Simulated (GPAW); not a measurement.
# Near-edge structure at the Se K edge of MgSe (F-43m), part 2 of 3

Aim: the dependence of the Se K near-edge features of MgSe (F-43m) on volume.

GPAW 26.7.0; X-ray absorption from dipole matrix elements to empty bands, plane-wave PAW LDA.

So far. Step 2 (The field without a hole): The mesh shows a gap of 2.41 eV, so the hole is first treated in a charged cell, without the excited electron.

## (4) Spectrum with FCH, Se atom 1

The holes are 5.9 Å apart. In GPAW the data set carries the hole's charge, so charge=0 means a charged cell and charge=-1 a neutral one. The excited electron is left out and a uniform background balances the charge. After the field has converged, empty bands are computed with the density fixed and the dipole matrix elements are summed.

The absorber has 4 Mg at 2.57 Å (tetrahedral, site symmetry -43m).

File xas.py:

```python
import numpy as np
from ase import Atoms
from ase.parallel import parprint, paropen
from gpaw import GPAW, PW, FermiDirac, Mixer, MixerDif, setup_paths
from gpaw.test import gen
setup_paths.insert(0, '.')
gen('Se', name='fch1s', xcname='LDA', corehole=(1, 0, 1), write_xml=True)
from gpaw.mpi import world
world.barrier()

atoms = Atoms('Se4Mg4',
    cell=[[0, 0, 5.93785539],
     [5.93785539, 0, 0],
     [0, 5.93785539, 0]],
    scaled_positions=[[0.75, 0.75, 0.75],
     [0.75, 0.25, 0.25],
     [0.25, 0.25, 0.75],
     [0.25, 0.75, 0.25],
     [0, 0, 0],
     [0, 0.5, 0.5],
     [0.5, 0.5, 0],
     [0.5, 0, 0.5]],
    pbc=True)
atoms.calc = calc = GPAW(legacy_gpaw=True, mode=PW(430, force_complex_dtype=True), xc='LDA', setups={0: 'fch1s'},
    kpts={'size': (3, 3, 3), 'gamma': True}, occupations=FermiDirac(0.02),
    charge=0, mixer=Mixer(0.1, 5, 50), maxiter=150,
    convergence={'density': 0.0001, 'eigenstates': 1e-6}, txt='scf.txt')
energy = atoms.get_potential_energy() + calc.get_reference_energy()
ef = calc.get_fermi_level()
out = dict(energy=energy, fermi=ef, forces=atoms.get_forces().tolist())
parprint(f'all-electron energy {energy:.4f} eV, Fermi level {ef:.4f} eV')
ev = np.array([[calc.get_eigenvalues(k, s) for k in range(len(calc.get_ibz_k_points()))] for s in range(calc.get_number_of_spins())])
out['homo'], out['lumo'], out['counts'] = ev[ev < ef].max(), ev[ev > ef].min(), sorted(set((ev < ef).sum((0, 2)).tolist()))
out['filled'] = (ev[:, 0] < ef).sum(1).tolist()

from ase.units import Ha
from gpaw.xas import dipole_matrix_elements
nb = int(calc.get_number_of_electrons() / 2) + 127
top, nb = nb, nb + 8 + nb // 12
nscf = calc.fixed_density(kpts={'size': (3, 3, 3), 'gamma': True}, nbands=nb,
    convergence={'bands': top, 'eigenstates': 5e-3}, maxiter=60, txt='nscf.txt')
cell = atoms.cell.array
ops = [cell.T @ U.T @ np.linalg.inv(cell.T) for U in nscf.wfs.kd.symmetry.op_scc]
filled = [32]  # bands filled in the ground state, by spin
E = np.arange(-6, 34, 0.1)
fwhm = np.interp(E, [4, 25], [2.33, 3.5])
Y, X, zero, highest = 0, 0, 1e9, 1e9
for spin in range(nscf.get_number_of_spins()):
    wfs = nscf.wfs
    mine = wfs.bd.get_slice()  # this rank's bands
    A = dipole_matrix_elements(wfs.setups[0])
    eps = np.zeros((wfs.kd.nibzkpts, nb))
    d = np.zeros((3, A.shape[1], wfs.kd.nibzkpts, nb), complex)
    for kpt in wfs.kpt_u:
        if kpt.s == spin and 0 in kpt.P_ani:
            eps[kpt.k, mine] = kpt.eps_n * Ha
            d[:, :, kpt.k, mine] = (kpt.weight * wfs.nspins / 2) ** 0.5 * np.inner(A, kpt.P_ani[0])
    world.sum(eps)
    world.sum(d)
    T = np.einsum('amkn,bmkn->abkn', d, d.conj()).real
    T = sum(np.einsum('ai,ijkn,bj->abkn', R, T, R) for R in ops) / len(ops)
    empty = np.ones_like(eps, bool) & (np.arange(nb) >= filled[spin])
    zero, highest = min(zero, eps[empty].min()), min(highest, eps[:, top - 1].min())
    lines = [(eps, T, empty)] if spin == 0 else lines + [(eps, T, empty)]
for eps, T, empty in lines:
    f = np.einsum('aakn->akn', T).reshape(3, -1)
    x = eps.ravel() - zero
    w = np.interp(x, E, fwhm) / 2.35482
    g = np.exp(-0.5 * ((E[:, None] - x) / w) ** 2) / (w * (2 * np.pi) ** 0.5)
    Y = Y + (f * empty.ravel()) @ g.T
    X = X + (f * ~empty.ravel()) @ g.T
out.update(E=E.round(2).tolist(), xas=Y.tolist(), xes=X.tolist(), zero=zero, valid=highest - zero, nk=len(eps), nb=nb)
for i in range(0, len(E), 10):
    parprint(f'{E[i]:7.2f}', *(f'{v:10.3e}' for v in Y[:, i]))
import json
with paropen('out.json', 'w') as f:
    json.dump(out, f)
```

Started as:

```sh
$ OMP_NUM_THREADS=1 mpirun -n 4 gpaw python xas.py
```

Numbers of over 12 decimals in the logs are rounded to 6 here.

The program printed:

```text
Input parameters:
  convergence: {density: 0.0001,
                eigenstates: 1e-06}
  kpts: {gamma: True,
         size: (3, 3, 3)}
  maxiter: 150
  mixer: {backend: pulay,
          beta: 0.1,
          method: separate,
          nmaxold: 5,
          weight: 50}
  mode: {ecut: 430.0,
         force_complex_dtype: True,
         name: pw}
  occupations: {fixmagmom: False,
                name: fermi-dirac,
                width: 0.02}
  setups: {0: fch1s}

Initialize ...

[... PAW data sets ...]

Reference energy: -273096.432078  # eV

Spin-paired calculation

[... convergence settings ...]
Symmetries present (total): 6
  [... symmetry matrices ...]

27 k-points: 3 x 3 x 3 Monkhorst-Pack grid
6 k-points in the irreducible part of the Brillouin zone
       k-points in crystal coordinates                weights
   0:     0.00000000    0.00000000    0.00000000          1/27
   1:     0.33333333    0.00000000   -0.33333333          6/27
   2:     0.33333333    0.00000000    0.00000000          6/27
   3:     0.33333333    0.33333333   -0.33333333          6/27
   4:     0.33333333    0.33333333    0.00000000          6/27
   5:     0.33333333    0.33333333    0.33333333          2/27

Wave functions: Plane wave expansion
  Cutoff energy: 430.000 eV
  Number of coefficients (min, max): 4169, 4254
  Pulay-stress correction: 0.000000 eV/Ang^3 (de/decut=0.000000)
  Using FFTW library
  Wavefunction extrapolation:
    Improved wavefunction reuse through dual PAW basis

Occupation numbers: Fermi-Dirac:
  width: 0.0200  # eV

Eigensolver
   Davidson(niter=2)

Densities:
  Coarse grid: 30*30*30 grid
  Fine grid: 60*60*60 grid
  Total Charge: 1.000000

Density mixing:
  Method: separate
  Backend: pulay
  Linear mixing parameter: 0.1
  old densities: 5
  Width of damping distribution: 1.1
  Damping of long wavelength oscillations: 50

[... Hamiltonian set-up ...]
Number of atoms: 8
Number of atomic orbitals: 48
Number of bands in calculation: 43
Number of valence electrons: 64
Bands to converge: occupied

... initialized

Initializing position-dependent things.

Density initialized from atomic densities
Creating initial wave functions:
  43 bands from LCAO basis set

                     Se
            Se
         Mg
             Se
               Mg
                   Se
                Mg
       Mg

Atomic positions and initial magnetic moments

Positions:
   0 Se     4.453392    4.453392    4.453392    ( 0.0000,  0.0000,  0.0000)
   1 Se     1.484464    1.484464    4.453392    ( 0.0000,  0.0000,  0.0000)
   2 Se     1.484464    4.453392    1.484464    ( 0.0000,  0.0000,  0.0000)
   3 Se     4.453392    1.484464    1.484464    ( 0.0000,  0.0000,  0.0000)
   4 Mg     0.000000    0.000000    0.000000    ( 0.0000,  0.0000,  0.0000)
   5 Mg     2.968928    2.968928    0.000000    ( 0.0000,  0.0000,  0.0000)
   6 Mg     2.968928    0.000000    2.968928    ( 0.0000,  0.0000,  0.0000)
   7 Mg     0.000000    2.968928    2.968928    ( 0.0000,  0.0000,  0.0000)

Unit cell:
           periodic     x           y           z      points  spacing
  1. axis:    yes    0.000000    0.000000    5.937855    30     0.1979
  2. axis:    yes    5.937855    0.000000    0.000000    30     0.1979
  3. axis:    yes    0.000000    5.937855    0.000000    30     0.1979

  Lengths:   5.937855   5.937855   5.937855
  Angles:   90.000000  90.000000  90.000000

Effective grid spacing dv^(1/3) = 0.1979

iter:   1   -49.594897
iter:   2   -49.092206   -1.05  -1.16
iter:   3   -48.066082   -1.14  -1.22
iter:   4   -48.046305   -2.06  -1.54
iter:   5   -48.029123   -2.43  -1.67
iter:   6   -48.029429c  -2.88  -2.51
iter:   7   -48.024826c  -3.85  -2.51
iter:   8   -48.024546c  -4.42  -3.00
iter:   9   -48.024517c  -4.82  -3.32
iter:  10   -48.024465c  -5.16  -3.37
iter:  11   -48.024462c  -5.98  -3.87
iter:  12   -48.024455c  -6.11c -3.92
iter:  13   -48.024453c  -6.63c -4.07c

Converged after 13 iterations.

Dipole moment: (0.515955, 0.515955, 0.515955) |e|*Ang

Energy contributions relative to reference atoms: (reference = -273096.432078)

Kinetic:        +27.362170
Potential:      -39.181449
External:        +0.000000
XC:             -35.705628
Entropy (-ST):   -0.000000
Local:           -0.499546
SIC:             +0.000000
--------------------------
Free energy:    -48.024453
Extrapolated:   -48.024453

Showing only first 2 kpts
 Kpt  Band  Eigenvalues  Occupancy
  0    30      1.87103    2.00000
  0    31      1.87103    2.00000
  0    32      3.96972    0.00000
  0    33      5.08129    0.00000

  1    30      1.35474    2.00000
  1    31      1.81935    2.00000
  1    32      6.00099    0.00000
[...]
Fermi level: 2.65079

Gap: 2.099 eV
Transition (v -> c):
  (s=0, k=0, n=31, [0.00, 0.00, 0.00]) -> (s=0, k=0, n=32, [0.00, 0.00, 0.00])
No difference between direct/indirect transitions

Forces in eV/Ang:
  0 Se    0.00003    0.00003    0.00003
  1 Se   -0.00001   -0.00001    0.00005
  2 Se   -0.00001    0.00005   -0.00001
  3 Se    0.00005   -0.00001   -0.00001
  4 Mg    0.59066    0.59066    0.59066
  5 Mg   -0.59066   -0.59066    0.59066
  6 Mg   -0.59066    0.59066   -0.59066
  7 Mg    0.59066   -0.59066   -0.59066
Scalar-relativistic atomic LDA calculation for Se (Selenium, Z=34)
Core hole in 1s state (1s occupation: 1.0)
600 radial gridpoints.
|------------------------------------------------|
|------------------------------------------------|
[... the atom generator's iteration count ...]

Energy contributions:
-------------------------
Kinetic:    +1992.176532
XC:           -74.936171
Potential:  -3877.301897
-------------------------
Total:      -1960.061536

state      eigenvalue         ekin         rmax
-----------------------------------------------
1s^1.0 :  -473.814066   594.491378        0.029
2s^2.0 :   -62.777713   119.273514        0.162
2p^6.0 :   -56.419235   117.661311        0.128
3s^2.0 :    -8.945456    28.579454        0.490
3p^6.0 :    -6.765340    26.386029        0.482
3d^10.0:    -2.900021    21.587394        0.429
4s^2.0 :    -1.105925     4.504829        1.414
4p^4.0 :    -0.649487     3.202895        1.619
-----------------------------------------------
(units: Bohr and Hartree)

Generating PAW setup
Kinetic energy of the core from tauc = 1992.701229521997
Cutoffs:
rc(s)=1.600
rc(p)=1.900
rc(d)=1.600
rc(vbar)=1.440
rc(comp)=1.600
rc(nct)=1.900

Kinetic energy of the core states: 1970.355293
Charge: 1.0
Core electrons: 27.0
Valence electrons: 6.0
Pseudo-core charge: 0.688517
Shape function alpha=3.906
Pseudo-electron charge 7.123653
state    eigenvalue         norm
--------------------------------
4s(2) :    -1.105925     1.147115
*s    :    -0.105925
4p(4) :    -0.649487     1.035227
*p    :     0.350513
*d    :     0.000000
--------------------------------

Diagonalizing with gridspacing h=0.050

state   all-electron     PAW
-------------------------------
4s:      -1.105925    -1.106630
4p:      -0.649487    -0.650084
*d:                   -0.134651
*f:                   -0.017877
-------------------------------
all-electron energy -273144.4565 eV, Fermi level 2.6508 eV
[...]
31.00  6.314e-08  6.314e-08  6.314e-08
  32.00  6.503e-08  6.503e-08  6.503e-08
  33.00  6.812e-08  6.812e-08  6.812e-08
```

Run time: 32 s. Hardware: 4 MPI ranks of Arm Neoverse V1, shared host; peak memory 0.25 GiB.

The Se K spectrum, Se atom 1, full core hole (charged cell) (energy from the lowest empty level; intensity scaled to a mean of 1 over the first 20 eV):

| E (eV) | intensity |
| --- | --- |
| -2.0 | 0.00 |
| -1.5 | 0.00 |
| -1.0 | 0.01 |
| -0.5 | 0.02 |
| 0.0 | 0.06 |
| 0.5 | 0.15 |
| 1.0 | 0.27 |
| 1.5 | 0.45 |
| 2.0 | 0.66 |
| 2.5 | 0.88 |
| 3.0 | 1.08 |
| 3.5 | 1.26 |
| 4.0 | 1.39 |
| 4.5 | 1.50 |
| 5.0 | 1.60 |
| 5.5 | 1.65 |
| 6.0 | 1.60 |
| 6.5 | 1.42 |
| 7.0 | 1.18 |
| 7.5 | 0.98 |
| 8.0 | 0.84 |
| 8.5 | 0.77 |
| 9.0 | 0.73 |
| 9.5 | 0.72 |
| 10.0 | 0.73 |
| 10.5 | 0.76 |
| 11.0 | 0.79 |
| 11.5 | 0.85 |
| 12.0 | 0.92 |
| 12.5 | 1.01 |
| 13.0 | 1.09 |
| 13.5 | 1.14 |
| 14.0 | 1.16 |
| 14.5 | 1.13 |
| 15.0 | 1.08 |
| 15.5 | 1.02 |
| 16.0 | 1.00 |
| 16.5 | 1.03 |
| 17.0 | 1.09 |
| 17.5 | 1.13 |
| 18.0 | 1.15 |
| 18.5 | 1.10 |
| 19.0 | 1.03 |
| 19.5 | 0.95 |
| 20.0 | 0.89 |
| 20.5 | 0.88 |
| 21.0 | 0.92 |
| 21.5 | 0.99 |
| 22.0 | 1.05 |
| 22.5 | 1.09 |
| 23.0 | 1.08 |
| 23.5 | 1.02 |
| 24.0 | 0.94 |
| 24.5 | 0.86 |
| 25.0 | 0.78 |
| 25.5 | 0.72 |
| 26.0 | 0.67 |
| 26.5 | 0.65 |
| 27.0 | 0.63 |
| 27.5 | 0.63 |
| 28.0 | 0.64 |
| 28.5 | 0.65 |
| 29.0 | 0.66 |
| 29.5 | 0.67 |
| 30.0 | 0.67 |
| 30.5 | 0.67 |
| 31.0 | 0.68 |
| 31.5 | 0.68 |
| 32.0 | 0.70 |

Main maxima below 30 eV (height): 5.6 eV (1.65), 14.0 eV (1.16), 17.8 eV (1.15) and 22.6 eV (1.09). A K edge sees empty p states on the absorber.

The energy difference (zero at 12671 eV) isn't read as a photon energy: for so heavy an absorber the terms left out (the hole's spin, the functional's error) amount to tens of eV or more.

## (5) Supercell without a hole, the energy reference

The cell changes for the next run, so it gets a reference energy of its own.

The cell differs from the one that the last finished run ended in (a 5.938 → 5.754 Å, b 5.938 → 5.754 Å, c 5.938 → 5.754 Å).

File scf.py:

```python
import numpy as np
from ase import Atoms
from ase.parallel import parprint, paropen
from gpaw import GPAW, PW, FermiDirac, Mixer, MixerDif, setup_paths
from gpaw.test import gen
setup_paths.insert(0, '.')
gen('Se', name='nch1s', xcname='LDA', corehole=(1, 0, 0), write_xml=True)
from gpaw.mpi import world
world.barrier()

atoms = Atoms('Se4Mg4',
    cell=[[0, 0, 5.75409128],
     [5.75409128, 0, 0],
     [0, 5.75409128, 0]],
    scaled_positions=[[0.75, 0.75, 0.75],
     [0.75, 0.25, 0.25],
     [0.25, 0.25, 0.75],
     [0.25, 0.75, 0.25],
     [0, 0, 0],
     [0, 0.5, 0.5],
     [0.5, 0.5, 0],
     [0.5, 0, 0.5]],
    pbc=True)
atoms.calc = calc = GPAW(legacy_gpaw=True, mode=PW(430, force_complex_dtype=True), xc='LDA', setups={0: 'nch1s'},
    kpts={'size': (3, 3, 3), 'gamma': True}, occupations=FermiDirac(0.02),
    charge=0, mixer=Mixer(0.1, 5, 50), maxiter=150,
    convergence={'density': 0.0001, 'eigenstates': 1e-6}, txt='scf.txt')
energy = atoms.get_potential_energy() + calc.get_reference_energy()
ef = calc.get_fermi_level()
out = dict(energy=energy, fermi=ef, forces=atoms.get_forces().tolist())
parprint(f'all-electron energy {energy:.4f} eV, Fermi level {ef:.4f} eV')
ev = np.array([[calc.get_eigenvalues(k, s) for k in range(len(calc.get_ibz_k_points()))] for s in range(calc.get_number_of_spins())])
out['homo'], out['lumo'], out['counts'] = ev[ev < ef].max(), ev[ev > ef].min(), sorted(set((ev < ef).sum((0, 2)).tolist()))
out['filled'] = (ev[:, 0] < ef).sum(1).tolist()
import json
with paropen('out.json', 'w') as f:
    json.dump(out, f)
```

Started as:

```sh
$ OMP_NUM_THREADS=1 mpirun -n 4 gpaw python scf.py
```

The program printed:

```text
Input parameters:
  convergence: {density: 0.0001,
                eigenstates: 1e-06}
  kpts: {gamma: True,
         size: (3, 3, 3)}
  maxiter: 150
  mixer: {backend: pulay,
          beta: 0.1,
          method: separate,
          nmaxold: 5,
          weight: 50}
  mode: {ecut: 430.0,
         force_complex_dtype: True,
         name: pw}
  occupations: {fixmagmom: False,
                name: fermi-dirac,
[...]
4s(2) :    -0.642093     1.095786
*s    :     0.357907
4p(4) :    -0.244602     1.027373
*p    :     0.755398
*d    :     0.000000
--------------------------------

Diagonalizing with gridspacing h=0.050

state   all-electron     PAW
-------------------------------
4s:      -0.642093    -0.642657
4p:      -0.244602    -0.244988
*d:                    0.040490
*f:                    0.073581
-------------------------------
all-electron energy -285811.4621 eV, Fermi level 3.3798 eV
[key lines of the parts left out:]
Converged after 13 iterations.
Dipole moment: (0.000128, 0.000128, 0.000128) |e|*Ang
Free energy:    -33.847444
Fermi level: 3.37976
```

The job ended after 9 s (4 MPI ranks; peak memory 0.19 GiB; 36 s of CPU time).

Reference energy: -285811.462 eV with the cores included.

## (6) Spectrum with FCH, Se atom 1

Shorter bonds are expected to push antibonding states and scattering resonances up, and longer ones down; the cell is scaled to test that.

Changed against the first core-hole run: volume scale from 1 to 0.91.

Edit xas.py of step 4 so:

```diff
@@ -11,5 +11,5 @@
 atoms = Atoms('Se4Mg4',
-    cell=[[0, 0, 5.93785539],
-     [5.93785539, 0, 0],
-     [0, 5.93785539, 0]],
+    cell=[[0, 0, 5.75409128],
+     [5.75409128, 0, 0],
+     [0, 5.75409128, 0]],
     scaled_positions=[[0.75, 0.75, 0.75],
@@ -37,5 +37,5 @@
 from gpaw.xas import dipole_matrix_elements
-nb = int(calc.get_number_of_electrons() / 2) + 127
+nb = int(calc.get_number_of_electrons() / 2) + 116
 top, nb = nb, nb + 8 + nb // 12
-nscf = calc.fixed_density(kpts={'size': (3, 3, 3), 'gamma': True}, nbands=nb,
+nscf = calc.fixed_density(kpts={'size': (4, 4, 4), 'gamma': True}, nbands=nb,
     convergence={'bands': top, 'eigenstates': 5e-3}, maxiter=60, txt='nscf.txt')
```

Started as:

```sh
$ OMP_NUM_THREADS=1 mpirun -n 4 gpaw python xas.py
```

The program printed:

```text
Input parameters:
  convergence: {density: 0.0001,
                eigenstates: 1e-06}
  kpts: {gamma: True,
         size: (3, 3, 3)}
  maxiter: 150
  mixer: {backend: pulay,
          beta: 0.1,
          method: separate,
          nmaxold: 5,
          weight: 50}
  mode: {ecut: 430.0,
         force_complex_dtype: True,
         name: pw}
  occupations: {fixmagmom: False,
                name: fermi-dirac,
[...]
*p    :     0.350513
*d    :     0.000000
--------------------------------

Diagonalizing with gridspacing h=0.050

state   all-electron     PAW
-------------------------------
4s:      -1.105925    -1.106630
4p:      -0.649487    -0.650084
*d:                   -0.134651
*f:                   -0.017877
-------------------------------
all-electron energy -273145.0608 eV, Fermi level 3.4868 eV
[...]
32.00  6.092e-08  6.092e-08  6.092e-08
  33.00  6.587e-08  6.587e-08  6.587e-08
[key lines of the parts left out:]
Converged after 13 iterations.
Dipole moment: (0.494315, 0.494315, 0.494315) |e|*Ang
Free energy:    -48.628684
Fermi level: 3.48675
```

The job ended after 48 s (4 MPI ranks; peak memory 0.29 GiB; 3.2 min of CPU time).

| E (eV) | first run | this run |
| --- | --- | --- |
| -2.0 | 0.00 | 0.00 |
| -1.0 | 0.01 | 0.01 |
| 0.0 | 0.06 | 0.07 |
| 1.0 | 0.27 | 0.28 |
| 2.0 | 0.66 | 0.64 |
| 3.0 | 1.08 | 0.99 |
| 4.0 | 1.39 | 1.30 |
| 5.0 | 1.60 | 1.58 |
| 6.0 | 1.60 | 1.62 |
| 7.0 | 1.18 | 1.31 |
| 8.0 | 0.84 | 0.96 |
| 9.0 | 0.73 | 0.76 |
| 10.0 | 0.73 | 0.69 |
| 11.0 | 0.79 | 0.75 |
| 12.0 | 0.92 | 0.94 |
| 13.0 | 1.09 | 1.08 |
| 14.0 | 1.16 | 1.06 |
| 15.0 | 1.08 | 1.04 |
| 16.0 | 1.00 | 1.08 |
| 17.0 | 1.09 | 1.09 |
| 18.0 | 1.15 | 1.07 |
| 19.0 | 1.03 | 1.09 |
| 20.0 | 0.89 | 1.09 |
| 21.0 | 0.92 | 0.99 |
| 22.0 | 1.05 | 0.91 |
| 23.0 | 1.08 | 0.96 |
| 24.0 | 0.94 | 1.07 |
| 25.0 | 0.78 | 1.07 |
| 26.0 | 0.67 | 0.94 |
| 27.0 | 0.63 | 0.78 |
| 28.0 | 0.64 | 0.68 |
| 29.0 | 0.66 | 0.63 |
| 30.0 | 0.67 | 0.60 |

This run also has another mesh (4×4×4 against 3×3×3), so the 11 % r.m.s. difference can't be laid on the changed setting alone. The highest intensity below 24 eV stays at 5.6 eV.

The photon energy of the zero moves by +0.35 eV.

## (7) Reference energy of the supercell

The cell changes for the next run, so it gets a reference energy of its own.

The cell differs from the one that the last finished run ended in (a 5.754 → 5.817 Å, b 5.754 → 5.817 Å, c 5.754 → 5.817 Å).

Edit scf.py of step 5 so:

```diff
@@ -11,5 +11,5 @@
 atoms = Atoms('Se4Mg4',
-    cell=[[0, 0, 5.75409128],
-     [5.75409128, 0, 0],
-     [0, 5.75409128, 0]],
+    cell=[[0, 0, 5.81664065],
+     [5.81664065, 0, 0],
+     [0, 5.81664065, 0]],
     scaled_positions=[[0.75, 0.75, 0.75],
```

Started as:

```sh
$ OMP_NUM_THREADS=1 mpirun -n 4 gpaw python scf.py
```

The program printed:

```text
Input parameters:
  convergence: {density: 0.0001,
                eigenstates: 1e-06}
  kpts: {gamma: True,
         size: (3, 3, 3)}
  maxiter: 150
  mixer: {backend: pulay,
          beta: 0.1,
          method: separate,
          nmaxold: 5,
          weight: 50}
  mode: {ecut: 430.0,
         force_complex_dtype: True,
         name: pw}
  occupations: {fixmagmom: False,
                name: fermi-dirac,
[...]
4s(2) :    -0.642093     1.095786
*s    :     0.357907
4p(4) :    -0.244602     1.027373
*p    :     0.755398
*d    :     0.000000
--------------------------------

Diagonalizing with gridspacing h=0.050

state   all-electron     PAW
-------------------------------
4s:      -0.642093    -0.642657
4p:      -0.244602    -0.244988
*d:                    0.040490
*f:                    0.073581
-------------------------------
all-electron energy -285811.5631 eV, Fermi level 3.0597 eV
[key lines of the parts left out:]
Converged after 13 iterations.
Dipole moment: (0.000079, 0.000079, 0.000079) |e|*Ang
Free energy:    -33.948496
Fermi level: 3.05966
```

Run time: 9.5 s. Hardware: 4 MPI ranks; peak memory 0.19 GiB; 38 s of CPU time.

Reference energy: -285811.563 eV with the cores included.

(Continued in part 3 of 3.)

[Banner, clock and machine lines of the logs are left out without a mark of their own.]

[Logs are printed without paths, hosts, clocks, repeated set-up lines and the standing remarks that a program may print on its own settings, such as how far it seeks lower states.]

[Hosts, paths, dates, database ids (printed as entryN), source tags and the programs' standing remarks are cut or masked in the printed files.]

[Lists of maxima count a maximum above −3 eV only where it reaches 4 % of the highest in the window and stands out from its surroundings by 2 % of it (1.5 % where it reaches 55 %); shoulders and weaker maxima are passed over, and of the rest the first, up to two pre-edge ones and the few strongest are named.]
